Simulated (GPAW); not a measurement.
The Cl K edge of atom 3 in CsCdCl3 (Pm-3m), with 2 Cd at 2.60 Å (linear, site symmetry 4/mmm), was computed in 3 ways: excited-electron core hole (neutral cell), full core hole (charged cell) and no core hole. Program and functional: GPAW, LDA, Gaussian full width 0.9 eV up to 4 eV, rising linearly to 3.5 eV at 25 eV; cells of 5 and 10 atoms (the run without a hole in the smaller).

Each run is counted from its own lowest empty level or Fermi level and scaled to a mean of 1 over its first 20 eV.

| E (eV) | run 1 | run 2 | run 3 |
| --- | --- | --- | --- |
| -2.00 | 0.00 | 0.00 | 0.00 |
| -1.25 | 0.00 | 0.00 | 0.00 |
| -0.50 | 0.00 | 0.00 | 0.00 |
| 0.25 | 0.02 | 0.02 | 0.01 |
| 1.00 | 0.09 | 0.09 | 0.12 |
| 1.75 | 0.40 | 0.39 | 0.33 |
| 2.50 | 0.52 | 0.52 | 0.42 |
| 3.25 | 0.75 | 0.79 | 0.80 |
| 4.00 | 0.64 | 0.43 | 0.43 |
| 4.75 | 1.42 | 0.60 | 0.64 |
| 5.50 | 1.95 | 1.73 | 1.14 |
| 6.25 | 1.77 | 2.20 | 1.74 |
| 7.00 | 1.78 | 1.87 | 2.25 |
| 7.75 | 1.53 | 1.65 | 2.23 |
| 8.50 | 1.62 | 1.56 | 1.74 |
| 9.25 | 1.23 | 1.59 | 1.75 |
| 10.00 | 0.62 | 1.03 | 1.47 |
| 10.75 | 0.45 | 0.52 | 0.86 |
| 11.50 | 0.50 | 0.43 | 0.64 |
| 12.25 | 0.58 | 0.49 | 0.66 |
| 13.00 | 0.69 | 0.59 | 0.71 |
| 13.75 | 0.81 | 0.74 | 0.75 |
| 14.50 | 0.87 | 0.87 | 0.74 |
| 15.25 | 0.93 | 0.94 | 0.71 |
| 16.00 | 1.07 | 1.02 | 0.78 |
| 16.75 | 1.26 | 1.17 | 0.95 |
| 17.50 | 1.38 | 1.35 | 1.13 |
| 18.25 | 1.40 | 1.45 | 1.27 |
| 19.00 | 1.33 | 1.45 | 1.31 |
| 19.75 | 1.21 | 1.35 | 1.25 |
| 20.50 | 1.11 | 1.22 | 1.14 |
| 21.25 | 1.07 | 1.13 | 1.04 |
| 22.00 | 1.11 | 1.11 | 1.01 |
| 22.75 | 1.17 | 1.16 | 1.04 |
| 23.50 | 1.19 | 1.21 | 1.07 |
| 24.25 | 1.18 | 1.22 | 1.08 |
| 25.00 | 1.15 | 1.21 | 1.06 |
| 25.75 | 1.11 | 1.17 | 1.05 |
| 26.50 | 1.09 | 1.15 | 1.06 |
| 27.25 | 1.11 | 1.15 | 1.06 |
| 28.00 | 1.18 | 1.18 | 1.04 |
| 28.75 | 1.29 | 1.26 | 1.04 |
| 29.50 | 1.43 | 1.39 | 1.09 |
| 30.25 | 1.54 | 1.51 | 1.19 |
| 31.00 | 1.58 | 1.60 | 1.32 |
| 31.75 | 1.54 | 1.60 | 1.44 |

The database entry behind the starting cell is an old determination (1928), so it need not match the best structure at ambient conditions.

Which run is which?

Run 1: excited-electron core hole (neutral cell) (area from −2 to 6 eV 4.6, main maxima 3.2 eV (0.76), 5.5 eV (1.95), 6.7 eV (1.82), 8.5 eV (1.62) and 18.1 eV (1.40)). Run 2: full core hole (charged cell) (area from −2 to 6 eV 3.7, main maxima 3.2 eV (0.79), 6.1 eV (2.24), 9.0 eV (1.63) and 18.6 eV (1.46)). Run 3: no core hole (area from −2 to 6 eV 3.1, main maxima 3.3 eV (0.81), 7.4 eV (2.35), 9.3 eV (1.76) and 18.9 eV (1.32)). With each curve scaled to its own mean, the area from −2 to 6 eV with the hole is 4.6 against 3.1, and the centre of weight from −1 to 20 eV moves by +0.1 eV: the hole pulls the absorber's empty states down.

Measured cost of this study's runs, whether or not they are used above (GPAW, LDA, CsCdCl3, cutoff 430 eV), all on 4 MPI ranks of Intel Xeon Platinum 8375C at 2.90GHz (Ice Lake), shared host:

| run | atoms | k-mesh | spectrum's k-mesh | empty bands | core hole | wall time |
| --- | --- | --- | --- | --- | --- | --- |
| SCF | 5 | 5×5×5 | – | – | – | 8.2 s |
| core-level spectrum | 5 | 5×5×5 | 4×4×4 | 87 | – | 23 s |
| core-level spectrum | 10 | 3×3×3 | 4×4×4 | 170 | FCH | 1.8 min |
| core-level spectrum | 10 | 3×3×3 | 4×4×4 | 170 | XCH | 1.7 min |

[Hosts, paths, dates, database ids (printed as entryN), source tags and the programs' standing remarks are cut or masked in the printed files.]

[Lists of maxima count a maximum above −3 eV only where it reaches 4 % of the highest in the window and stands out from its surroundings by 2 % of it (1.5 % where it reaches 55 %); shoulders and weaker maxima are passed over, and of the rest the first, up to two pre-edge ones and the few strongest are named.]
